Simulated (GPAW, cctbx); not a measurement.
# How far are the atoms of MnAs from free atoms?

Question: by how much does bonding change the X-ray structure factors of MnAs, how firmly does DFT give the change, and what does a routine refinement make of it?

**Measured cell.** a = 3.7173 Å, c = 5.7054 Å at 298 K, by single-crystal X-ray diffraction (“High-pressure growth and characterization of bulk MnAs single crystals”, 2017, arxiv:1711.02548).

The structure was built from the NiAs structure type, with a starting volume within about 10 % of a database entry's, and then relaxed; it need not be the stable form. All numbers below are calculated, apart from the measured values cited.

### 1. Find the equilibrium geometry

The density hangs on the geometry, so cell and atoms are relaxed first, with the symmetry held. The cutoff is set higher than for the density because stress converges slowly with plane waves.

Settings: GPAW 26.7.0, PBE, 570 eV, 6×6×4 k-points (along the axes of the calculation cell), Fermi–Dirac width 0.1 eV, spin-polarised, BFGS to 0.03 eV/Å.

```text
cell
1.0
     3.572821525    0.000000000    0.000000000
    -1.786410763    3.094154204    0.000000000
     0.000000000    0.000000000    5.388683571
Mn As
2 2
Direct
0.000000000 0.000000000 0.000000000
0.000000000 0.000000000 0.500000000
0.333333333 0.666666667 0.250000000
0.666666667 0.333333333 0.750000000
```

```console
$ OMP_NUM_THREADS=1 mpirun -n 4 gpaw python run.py > gpaw.log
```

```text
BFGS:    0      -29.560499        0.603235
BFGS:    1      -29.574770        0.547074
BFGS:    2      -29.645334        0.066397
BFGS:    3      -29.646285        0.015410
cell  3.6647 3.6647 5.5169  90.00 90.00 120.00
volume 64.165 A^3, largest force 0.000 eV/A, largest stress 0.15 GPa
```

After 3 steps the volume has changed by +7.7 % and the energy by -0.086 eV; the largest stress left is 0.15 GPa. It took 3.6 min on 4 cores of Intel(R) Xeon(R) Processor @ 2.50GHz (Skylake/Cascade Lake) (shared host), peak memory 0.9 GiB.

Relaxed structure: P6_3/mmc (no. 194), a = 3.6647 Å, b = 3.6647 Å, c = 5.5169 Å, α = 90.00°, β = 90.00°, γ = 120.00°.

| atom | mult. | x | y | z |
| --- | --- | --- | --- | --- |
| As1 | 2 | 1/3 | 2/3 | 1/4 |
| Mn1 | 2 | 0 | 0 | 0 |

The relaxed a is -1.4 % from the measured value and c -3.3 %; the calculation has no thermal expansion or zero-point motion.

### 2. The all-electron density

X-rays see the whole electron density, so the PAW density is rebuilt with its core regions. Subtracting spherical free atoms from the same code cancels the cores and leaves the deformation density Δρ, the part due to bonding.

Settings: PBE, 450 eV, 7×7×4 k-points (along the axes of the calculation cell), Fermi–Dirac width 0.1 eV, spin-polarised; primitive cell of 4 atoms.

```console
$ OMP_NUM_THREADS=1 mpirun -n 4 gpaw python run.py > gpaw.log
```

```text
|iter:   1|       0s |  -29.548445 | +0.22 |       |  +8.0112|
|iter:   2|       4s |  -29.443118 | -2.05 | -1.02 |  +7.9167|
|iter:   3|       7s |  -29.450106 | -2.31 | -1.08 |  +7.2537|
...
|iter:  10|      31s |  -29.589237c| -6.23 | -3.50 |  +5.6747|
|iter:  11|      34s |  -29.589233c| -7.21 | -3.99 |  +5.6753|
|iter:  12|      37s |  -29.589230c| -7.63c| -4.39c|  +5.6757|
```

```text
grid (36, 36, 54)  electrons 116.000  moved by bonding 0.693 e
deformation density beyond 0.5 A of the nuclei: max 0.323, min -0.081 e/A^3
atom        x       y       z   Voronoi charge  moment
As1    0.3333  0.6667  0.2500      0.049      -0.09
As2    0.6667  0.3333  0.7500      0.049      -0.09
Mn3    0.0000  0.0000  0.0000     -0.049       2.85
Mn4    0.0000  0.0000  0.5000     -0.049       2.85
mean inner potential of superposed free atoms 21.625 V
total magnetic moment 5.676 muB
```

Deformation density in a plane through the shortest contact of the As atom at the origin, in 0.01 e/Å³ (clipped at ±99); x from -1.6 to 4.1 Å, y from 2.4 down to -2.4 Å:

```text
 -3  -3  -2  -2  -2   0   .   .   .  -3  -2  -2  -2  -3  -3  -3
 -3  -2  -2  -2  -2   0  -1   .  18  -2  -1  -1  -2  -3  -3  -2
 -2  -2  -2  -1   0   0  -1   3   3   2   1   0  -1  -2  -2  -2
 -1  -1  -1   0   2   5   5   3   3   2   2   0  -2  -2  -2  -1
  0   0   0  -2  -2   3   6   5   3   2   2  -1  -3  -2   0   0
  0   1  -1  -5   .  -5   2   6   4   1  31   .   8  -1   3   2
 -1  -1  -3  -4   .   .  -1   6   4  -2   .   . -20  -1   5   4
 -2  -2  -4  -6   .  -5  -2   3   2   0  12   .  15   1   5   5
 -3  -3  -3  -3  -3  -2  -1   0  -1  -3  -3   1   2   3   4   6
 -3  -2  -2   0   1   0  -1  -1  -2  -2  -1   1   2   3   3   4
 -2  -2  -1   0   0   0  -1  -2  -2  -2  -1   1   2   1   5   0
 -2  -2  -1   0   0  -1  -2  -2  -3  -2  -2  -1  -1   2   .   .
 -1  -1  -1   0   0  -1  -2  -3  -3  -3  -2  -2  -3   3   .   .
```

Atoms in or within 0.15 Å of the plane: As (0.0, 0.0), Mn (2.5, 0.0), Mn (4.0, -2.3), Mn (1.0, 2.3) Å. Dots mark points within about 0.45 Å of a nucleus; large values next to them are atomic features.

Mn gains most (-0.05 e) and As loses most (+0.05 e), which isn't the order of electronegativity: valence and coordination count too, and Voronoi cells cut space at the midplane whatever the atoms' sizes. Such charges fall far short of formal ones, since overlapping free atoms already put density on their neighbours. Along the shortest contact from the As atom at the map's origin, As–Mn at 2.53 Å, Δρ is +0.06 e/Å³ at the midpoint: a modest build-up. At the midpoints of other shortest contacts it is +0.03 (Mn–Mn, 2.76 Å) e/Å³. Point values carry grid noise of about 0.01 e/Å³. The cell's moment is 5.68 μB; the largest inside an atomic sphere is 2.85 μB. The run needed 12 iterations, 61 s.

### 3. Structure factors

The Fourier components of Δρ, added to those of the free atoms, give the static X-ray structure factors; the Mott–Bethe relation turns them into the Fourier components V of the potential that fast electrons feel.

```text
static structure factors of the conventional cell: F in electrons, V (Mott-Bethe) in volts
   h  k  l      d  |F| table  |F| free   |F| DFT   change   |V| free  |V| DFT  change %
   1  0  0  3.1737    13.005    12.924    13.225    0.301     2.933    2.716     -7.4
   0  0  2  2.7585    14.636    14.805    14.777   -0.028     0.650    0.665      2.3
   1  0  1  2.7510    46.687    46.724    46.815    0.090     5.640    5.592     -0.9
   1  0  2  2.0820    60.108    59.899    59.766   -0.133     7.153    7.194      0.6
   1  1  0  1.8324    80.516    80.265    80.176   -0.090     8.570    8.592      0.3
   1  0  3  1.5912    38.605    38.504    38.429   -0.075     3.374    3.387      0.4
   2  0  0  1.5869     8.438     8.382     8.357   -0.025     1.550    1.555      0.3
   1  1  2  1.5263    13.778    13.756    13.691   -0.066     0.373    0.384      2.9
   2  0  1  1.5250    37.871    37.767    37.573   -0.194     3.221    3.254      1.0
   0  0  4  1.3792    69.638    69.466    69.432   -0.034     6.323    6.328      0.1
   2  0  2  1.3755    48.742    48.629    48.732    0.103     4.645    4.631     -0.3
   1  0  4  1.2649     6.448     6.474     6.483    0.010     1.203    1.202     -0.1
   2  0  3  1.2014    33.350    33.266    33.325    0.059     2.463    2.457     -0.2
   2  1  0  1.1996     6.007     6.046     6.124    0.078     1.126    1.118     -0.7
```

The largest X-ray change is +0.30 e on 100, 2.3 % of |F|. For electrons V goes as (Z − F)/g², so a change of F counts against Z − F, which is small at low angle and wherever the atoms' terms cancel: |V| of 100 moves by -7.4 % (2.93 to 2.72 V) against +2.3 % in |F|. The last three rows change by 0.08 e or less, against 0.30 e at the top: the effect is concentrated at low angle. The tabulated Hartree–Fock atoms differ from the free DFT atoms by up to 0.25 e, so the choice of reference atom matters too.

### 4. Which functional?

The same geometry is run with other functionals, to see whether the bonding signal is larger than the spread between approximations. Free atoms are LDA for LDA and PBE otherwise; meta-GGAs and hybrids keep PBE cores. Any other changed setting is in the row's label.

```
                run  ΔF 100 (e)  ΔF 201 (e)  ΔF 102 (e)  q(Mn) (e)  moved (e)     time
                PBE      +0.301      -0.194      -0.133     -0.049      0.693     61 s
                LDA      +0.321      -0.181      -0.122     -0.069      0.679     59 s
             revPBE      +0.296      -0.195      -0.132     -0.042      0.708     61 s
             r2SCAN      +0.233      -0.247      -0.113     +0.030      0.736  3.2 min
         PBE 300 eV      +0.299      -0.194      -0.136     -0.047      0.689     38 s
         PBE 650 eV      +0.301      -0.194      -0.133     -0.048      0.693     88 s
          PBE 3×3×2      +0.309      -0.180      -0.136     -0.060      0.713     30 s
PBE 1×1×1 (unsound)      +0.662      -0.334      +0.184     -0.260      1.367     22 s
```

At the base's settings ΔF(100) spans +0.233 to +0.321 e, a spread of 29 % of the PBE value; over the three listed reflections the spread is at most 34 %, so the sign holds and the size hangs on the functional. The magnetic state differs between the runs (cell moments PBE 5.68, LDA 5.25, revPBE 5.78, r2SCAN 6.72, PBE 300 eV 5.66, PBE 650 eV 5.68, PBE 3×3×2 5.44 μB), and that enters the spread. The run marked unsound (k-mesh far too coarse) misses ΔF(100) by 0.361 e. Times are from shared hosts.

### 5. Refining ordinary atoms against data with bonding

Routine crystallography fits spherical atoms. To see the bias, intensities are simulated from tabulated atoms plus the DFT change ΔF, so that bonding alone can misfit (2032 reflections of the full sphere, merged to the counts below, to 0.5 Å, 1 % proportional noise plus counting noise, assumed isotropic U as listed, Δρ smeared by the mean U) and refined with cctbx over different ranges.

```
                    range  data      R1  GooF  U As1 (true 0.0057)  U Mn1 (true 0.0063)  largest shift (Å)  Δρ max, min (e/Å³)
                 all data   129  0.0034  1.32               0.0057               0.0063             0.0000         0.20, -0.23
 low resolution, d > 0.84    32  0.0030  1.64               0.0056               0.0063             0.0000         0.12, -0.12
     high order, d < 0.75    85  0.0040  1.21               0.0057               0.0063             0.0000         0.11, -0.16
occupancies free, d > 0.7    51  0.0027  1.37               0.0056               0.0064             0.0000         0.15, -0.12
```

With all data GooF is 1.32, so the misfit of spherical atoms stands above the noise; the top residual peak lies 0.49 Å from Mn and 2.27 Å from Mn. No U is off by more than 3 s.u. at low resolution. Symmetry fixes every coordinate, so the shifts are zero by construction. With As1 held at 1 and the scale free, the other occupancies refine to Mn1 1.003(0.002), within three s.u. of full.

### 6. Answer

Bonding moves 0.69 e in the primitive cell of MnAs and changes the structure factors of the conventional cell in the table above by at most 0.30 e (100, 2.3 %). The shortest bond, As–Mn, has Δρ = +0.06 e/Å³ at its midpoint. At the base's settings ΔF(100) spans +0.233 to +0.321 e, a spread of 29 % of the PBE value; over the three listed reflections the spread is at most 34 %, so the sign holds and the size hangs on the functional. With all data GooF is 1.32, so the misfit of spherical atoms stands above the noise. Limits: static density, frozen cores, no spin–orbit coupling; a ferromagnetic start is the only order tried, and the real ground state may be antiferromagnetic or insulating.

[Outputs are excerpts: Python notices, other lines and further rows are left out; steps that failed or that the build refused (PBEsol, TPSS) are not shown.]

[Logs are printed without paths, hosts, clocks, repeated set-up lines and the standing remarks that a program may print on its own settings, such as how far it seeks lower states.]
